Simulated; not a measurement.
## A ladder of settings on Cu3Au-type CuAu3, size series (48 atoms)

One fixed geometry of Cu3Au-type CuAu3, size series (48 atoms) is solved on a ladder of settings. A setting counts as converged where the r.m.s. difference of forces stays under 1 % of the r.m.s. force.

Main program and level: unnamed code; Kohn-Sham DFT, PBE, PAW (set soft_2, large core), plane waves.

Most raw output is cut from this account.

**1. Set-up**

The cell holds 48 atoms: 12 Cu and 36 Au. Its edges and angles: a = 7.960 Å, b = 7.960 Å, c = 11.940 Å, α = 90.0°, β = 90.0°, γ = 90.0°. It derives from CuAu3 (Cu3Au-type), repeated 2×2×3. Cu3Au-type CuAu3 (cell 3.98, 3.98, 3.98, 90, 90, 90), 2 x 2 x 3 conventional cells; every coordinate displaced by a Gaussian of 0.08 Å.

What the set-up can't give: Spin–orbit coupling is left out, which matters for the levels of the heavy elements.

**2. Plane-wave single point**

The first run fixes the reference, at a cutoff of 420 eV.

input.yaml

```yaml
crystal:
  lattice:
    - [7.96, 0.0, 0.0]
    - [0.0, 7.96, 0.0]
    - [0.0, 0.0, 11.94]
  atoms:
    - { symbol: Cu, position: [0.01592, 0.00709, 0.00574] }
    - { symbol: Au, position: [0.01424, 0.25662, 0.15604] }
    - { symbol: Au, position: [0.24691, 0.01297, 0.17254] }
    - { symbol: Au, position: [0.25252, 0.24725, 0.99888] }
    - { symbol: Cu, position: [0.98942, 0.9819, 0.32606] }
    - { symbol: Au, position: [0.00844, 0.25709, 0.49706] }
    - { symbol: Au, position: [0.27818, 0.99288, 0.50102] }
    - { symbol: Au, position: [0.24582, 0.23649, 0.33059] }
[... 36 atom lines left out ...]
    - { symbol: Cu, position: [0.49936, 0.48024, 0.67537] }
    - { symbol: Au, position: [0.50188, 0.73453, 0.83813] }
    - { symbol: Au, position: [0.77062, 0.50562, 0.84972] }
    - { symbol: Au, position: [0.74326, 0.74559, 0.67264] }
kpoints:
  mp_grid: { grid: [3, 3, 2] }
hamiltonian:
  xc: pbe
  pseudopotentials: { kind: paw, core: large }
scf:
  occupations: { method: fermi_dirac, width: 0.1 }
output:
  forces: true
  stress: true
  populations: true
  dos:
    method: { smearing: { sigma: 0.1 } }
    de: 0.1
    projected: { site_lists: { Au: [Au], Cu: [Cu] } }
  eigenvalues: true
  write_density: true
  write_potential: true
  volumetric_format: npy
  elf: true
```

The run is started by

```
> dft run input.yaml --threads 4 --pin off --max-ram 8192MiB --backend cpu --events-out ev --progress --plain --runs-dir out
```

The job ended after 5.1 min (4 threads of Arm Neoverse V2, shared host; peak memory 5.6 GiB; 20 min of CPU time).

The program notes that potentials were chosen by core size.

Numbers from this run:

```
free energy                             : -461113.3535 eV
free energy per atom                    : -9606.5282 eV/atom
SCF cycles                              : 14
pressure                                : 11.77 GPa
r.m.s. force component                  : 0.845 eV/Å
longest force                           : 3.114 eV/Å
Fermi energy                            : 16.17 eV
levels partly filled by over 2 per cent : 58
spilling of the projection              : 0.01177
```

The r.m.s. force component of 0.85 eV/Å and the pressure of 12 GPa set the scale for the differences below.

**3. Γ point alone**

Dropping to Γ tests how far the cell itself samples the zone.

input.yaml, the sections that differ from step 2:

```yaml
kpoints:
  mp_grid: { grid: [1, 1, 1] }
output:
  forces: true
  stress: true
  populations: intrinsic
  dos:
    method: { smearing: { sigma: 0.15 } }
    de: 0.1
    projected: { site_lists: { Au: [Au], Cu: [Cu] } }
  eigenvalues: true
# crystal, hamiltonian, scf: as in step 2
```

The job ended after 13 s (4 threads; peak memory 1.1 GiB; 49 s of CPU time).

Forces differ from the reference by 90 meV/Å r.m.s., 11 % of their size, far over a tolerance of 1 %; the energy by +30 meV/atom and the pressure by -0.040 GPa. The setting is coarser than the default on purpose.

**4. Support functions medium**

The cell is solved in localised support functions. The level medium gives here a grid of 48×48×60 points and a radius of 3.82 Å.

This step: Kohn-Sham DFT, PBE, PAW (set soft_2, large core), localised support functions (medium).

input.yaml, the sections that differ from step 3:

```yaml
kpoints:
  mp_grid: { grid: [3, 3, 2] }
scf:
  occupations: { method: fermi_dirac, width: 0.1 }
  eigensolver: { kind: { support_functions: { accuracy: medium } } }
  max_iter: 150
output:
  forces: true
  stress: true
  eigenvalues: true
# crystal, hamiltonian: as in step 3
```

Elapsed: 9.9 min, on 4 threads; peak memory 2.7 GiB; 36 min of CPU time.

The program notes that the band table was not solved further than the SCF left it, the correction for the support functions is uncertain and it switched symmetry off.

Keys that differ from the reference: support_functions.accuracy = "medium" and scf.max_iter = 150.

Forces differ from the reference by 2.5 meV/Å r.m.s., 0.30 % of their size, well within a tolerance of 1 %; the energy by -3.1 meV/atom. It took 9.9 min and 20 cycles; the reference's time can't be set against it, since the two runs asked for unlike analyses.

**5. Cutoff 300 eV**

A lower cutoff means fewer plane waves; the question is what that does to the forces. It goes from 420 to 300 eV.

This step: Kohn-Sham DFT, PBE, PAW (set soft_2, large core), plane waves.

input.yaml, the sections that differ from step 4:

```yaml
scf:
  occupations: { method: fermi_dirac, width: 0.1 }
output:
  forces: true
  stress: true
  populations: intrinsic
  dos:
    method: { smearing: { sigma: 0.1 } }
    de: 0.1
    projected: { site_lists: { Au: [Au], Cu: [Cu] } }
  eigenvalues: true
basis:
  ecutwfc: "300 eV"
# crystal, kpoints, hamiltonian: as in step 4
```

The job ended after 3.2 min (4 threads; peak memory 3.9 GiB).

The program notes that the cutoff lies under the one recommended for these potentials.

Forces differ from the reference by 29 meV/Å r.m.s., 3.4 % of their size, over a tolerance of 1 %; the energy by +128 meV/atom and the pressure by +0.054 GPa. The setting is coarser than the default on purpose.

**6. All settings compared**

Each row is set against the plane-wave reference (Kohn-Sham DFT, PBE, PAW (set soft_2, large core), plane waves; r.m.s. force component 0.845 eV/Å). Energies are set beside the reference only for runs with its functional, potentials and electron count. The program adds a Pulay correction for the finite basis to its stress, so pressure follows the cutoff otherwise than in a code without one. Times are for 4 threads of Arm Neoverse V2, shared host. The reference's time includes the DOS, ELF and grids, which some other runs skip.

```csv
run,"Δ force, r.m.s. (meV/Å)",share of r.m.s. force (%),Δ energy (meV/atom),Δ pressure (GPa),cycles,time,host memory (GiB)
reference,-,-,-,-,14,5.1 min,5.6
Γ point alone,90.2,10.7,30.2,-0.0401,15,13 s,1.1
support functions medium,2.53,0.299,-3.14,0.0179,20,9.9 min,2.7
cutoff 300 eV,28.9,3.42,128,0.0536,14,3.2 min,3.9
```

**7. The reference in detail**

The comparisons rest on this run, so its electronic structure is set out here.

Length of the force by element:

```csv
element,coordination,atoms,mean length of the force (eV/Å),spread,least,most
Au,all,36,1.49,0.625,0.532,3.11
Cu,all,12,0.798,0.307,0.399,1.46
```

States in the cell by windows of 1 eV, zero at the Fermi level; the larger projections on atomic orbitals stand beside the total:

```csv
from (eV),to (eV),total,Au d,Cu d,Au s
-18,-11,0.0,0.0,0.0,0.0
-11,-10,0.1,0.0,0.0,0.0
-10,-9,2.8,0.1,0.0,2.2
-9,-8,6.3,0.7,0.0,4.7
-8,-7,21.5,12.1,0.4,7.7
-7,-6,75.0,61.4,2.4,7.6
-6,-5,70.8,64.1,2.3,3.0
-5,-4,81.7,70.8,5.8,3.5
-4,-3,87.9,72.4,11.2,3.0
-3,-2,81.1,35.9,40.5,1.7
-2,-1,87.9,30.2,53.1,2.9
-1,0,13.2,3.2,2.5,3.7
0,1,11.8,2.7,0.6,4.6
1,2,13.0,1.8,0.5,4.3
2,3,11.7,1.1,0.2,4.0
3,4,15.6,1.1,0.2,5.8
4,5,16.0,0.7,0.1,3.3
```

The stored curve holds about 528 of the 624 electrons; the rest, give or take the few that broadening carries across the Fermi level, lie in deeper levels below its range.

The levels nearest the highest filled one (over half full), pooled over k-points and spins:

```csv
level less the highest filled one (eV),occupation
-0.0212,1.42
-0.0198,1.41
-0.0196,1.41
-0.0105,1.37
-0.0098,1.37
0,1.33
0.0685,0.997
0.111,0.787
0.117,0.761
0.120,0.746
0.127,0.711
0.148,0.621
```

Electrostatic potential energy in the ac plane at fractional y = 0.002, with atoms of Cu and Au within 0.2 Å of it. With pseudopotentials it is smooth inside the atoms' cores, unlike the true potential.

Values in eV, 13 rows by 16 columns, each cell a mean:
```
-16  -3  15  17  17  17   4 -20 -23   0  15  14  14  17  14  -5
 18  17   3 -24 -28  -6  15  17  17  15 -13 -39 -38 -10  16  18
 18  16  -8 -41 -44 -21  14  18  18  16  -7 -32 -32  -5  16  18
-15   2  15  12  10  15  12  -4 -11   3  16  16  17  17  10 -10
-31  -9  16  19  18  18   6 -26 -34 -15  14  17  18  17   4 -26
 14  17  15  -1 -16  -9  11  13  11  14   2 -23 -26  -4  15  15
 19  19   8 -34 -47 -43  -1  17  19  16  -9 -42 -44 -20  15  19
 10  16  17   9  -1   4  13   7   5  13  16  11  10  15  16  11
-33  -5  17  19  19  17   2 -31 -35 -11  16  19  19  17  -2 -32
 -3  10  14   4   2  12  13   3   0  11  15   7   0   8  10  -3
 19  16 -11 -45 -47 -26  14  19  19  18   1 -41 -47 -38   8  18
 13  15   8 -13 -17   2  16  17  17  18  13  -8 -18  -5  14  15
-32 -18  13  18  18  17   5 -20 -22   0  17  19  18  18  10 -20
```
Columns run along a (8.0 Å; values clipped at the 3rd and 97th percentile), rows up along c (11.9 Å). Atoms in or near the plane, at fractional coordinates: Cu at (0.02, 0.01), Au at (0.25, 0.17), Cu at (0.99, 0.33), Au at (0.28, 0.50), Cu at (0.00, 0.67), Au at (0.25, 0.82), Cu at (0.49, 0.99), Au at (0.76, 0.17), Cu at (0.50, 0.33), Au at (0.74, 0.52), Cu at (0.51, 0.66), Au at (0.74, 0.84).

Valence density in the ac plane at fractional y = 0.002, with atoms of Cu and Au within 0.2 Å of it. It is the smooth field of the valence electrons, not physical close to the nuclei.

Values in e/Å³, 13 rows by 16 columns, each cell a mean:
```
 9  2  0  0  0  0  1 11 14  2  0  0  0  0  0  3
 0  0  1  2  2  1  0  0  0  0  1  2  2  1  0  0
 0  0  1  3  3  2  0  0  0  0  1  2  2  1  0  0
 8  1  0  0  0  0  0  3  6  1  0  0  0  0  0  5
24  3  0  0  0  0  1 11 28  4  0  0  0  0  1 13
 0  0  0  1  2  1  0  0  0  0  1  2  2  1  0  0
 0  0  1  2  3  3  1  0  0  0  1  3  3  2  0  0
 0  0  0  1  1  1  0  1  1  0  0  0  0  0  0  0
19  2  0  0  0  0  1 14 24  3  0  0  0  0  1 17
 3  1  0  1  1  0  0  1  2  0  0  1  1  1  1  3
 0  0  1  3  3  2  0  0  0  0  1  3  3  2  1  0
 0  0  1  1  2  1  0  0  0  0  0  1  2  1  0  0
27  6  0  0  0  0  1 11 14  1  0  0  0  0  0  7
```
Columns run along a (8.0 Å), rows up along c (11.9 Å). Atoms in or near the plane, at fractional coordinates: Cu at (0.02, 0.01), Au at (0.25, 0.17), Cu at (0.99, 0.33), Au at (0.28, 0.50), Cu at (0.00, 0.67), Au at (0.25, 0.82), Cu at (0.49, 0.99), Au at (0.76, 0.17), Cu at (0.50, 0.33), Au at (0.74, 0.52), Cu at (0.51, 0.66), Au at (0.74, 0.84).

**8. Local order**

Bonds and neighbours are counted at the geometry of the runs.

Density 17.2 g/cm³, 15.76 Å³ an atom.

g(r), total and by pair (bins of 0.2 Å):

```csv
r (Å),total,Au-Au,Au-Cu,Cu-Cu
2.50,0.36,0.28,0.54,0.00
2.70,4.07,3.57,5.48,0.00
2.90,4.59,4.25,5.86,0.00
3.10,0.51,0.35,0.83,0.00
3.30,0.00,0.00,0.00,0.00
3.50,0.00,0.00,0.00,0.00
3.70,0.17,0.20,0.00,0.88
3.90,1.21,1.71,0.00,3.88
4.10,0.91,1.15,0.00,4.29
4.30,0.09,0.10,0.00,0.47
4.50,0.10,0.07,0.17,0.00
4.70,1.65,1.47,2.20,0.00
4.90,3.66,3.23,4.92,0.00
5.10,0.92,0.87,1.14,0.00
5.30,0.10,0.15,0.03,0.14
5.50,0.95,1.26,0.00,3.98
5.70,1.13,1.48,0.00,4.78
5.90,0.21,0.28,0.02,0.61
6.10,0.83,0.71,1.13,0.00
6.30,2.30,2.13,2.96,0.00
6.50,0.67,0.54,0.97,0.00
6.70,0.24,0.32,0.00,0.92
6.90,0.62,0.83,0.00,2.46
7.10,0.31,0.36,0.15,0.84
7.30,1.83,1.65,2.40,0.00
7.50,2.97,2.63,3.97,0.00
7.70,0.53,0.47,0.71,0.00
7.90,0.49,0.65,0.00,2.05
```

A closer look about Au40, which bears the longest force: 13 atoms, nearest first, numbered in the order of the input, with positions taken from that point.

```csv
atom,x,y,z,distance (Å),Fx,Fy,Fz (eV/Å)
Au40,0.00,0.00,0.00,0.00,-1.54,0.79,2.59
Au47,0.00,-1.97,-1.65,2.57,-0.27,-1.56,-1.99
Au22,1.84,0.00,-1.85,2.61,1.01,0.19,-0.93
Au35,-0.27,1.98,-1.73,2.64,0.84,-0.35,-1.15
Cu13,1.83,-1.92,0.15,2.66,0.72,-0.48,0.15
Au14,1.70,0.06,2.08,2.68,1.99,-0.71,0.50
Au46,-2.13,-0.15,-1.79,2.79,-0.25,0.68,-0.16
Cu1,1.96,2.02,0.21,2.82,-0.31,-0.16,-0.38
Au39,-0.06,-1.98,2.12,2.91,-0.84,0.19,0.04
Cu25,-2.21,1.92,0.04,2.93,-0.08,-0.13,0.53
Au27,-0.05,2.00,2.20,2.97,-1.55,0.84,-0.54
Cu37,-2.04,-2.21,0.08,3.01,-0.43,0.90,0.44
Au38,-2.16,0.00,2.16,3.06,1.01,0.57,-0.07
```

**9. Results**

| Property | Result |
| --- | --- |
| free energy per atom | -9606.5282 eV/atom |
| density | 17.24 g/cm³ |
| pressure | 11.77 GPa |
| r.m.s. force component | 0.845 eV/Å |
| wall time of the 4 DFT runs | 18 min |

In words: No finished run tests a higher cutoff or a denser k-mesh on its own, so convergence there is open, and in a cell without a clear gap sampling can be the largest error. Of the numerical variants, support functions medium (0.30 %) stays within 1 % of the reference; cutoff 300 eV (3.4 %) and Γ point alone (11 %) lie over 1 %. At 48 atoms the run with support functions medium takes roughly 1.9 times the time of plane waves (whose run also made extra analyses, so the like-for-like ratio is larger), in 20 SCF cycles against 14. Differences between support functions and plane waves include what basis error the plane-wave run still has.

58 levels are partly filled, by over 2 % (on the run's k-points), as in a metal.

**Limits.** The geometry starts from published positions, was displaced at random and isn't relaxed at this level: its force components are 0.85 eV/Å r.m.s. The pressure of 12 GPa says that the cell would expand at this level of theory.

[Logs are printed without paths, hosts, clocks, repeated set-up lines and the standing remarks that a program may print on its own settings, such as how far it seeks lower states.]

[Hosts, paths, dates, database ids (printed as entryN), source tags and the programs' standing remarks are cut or masked in the printed files.]
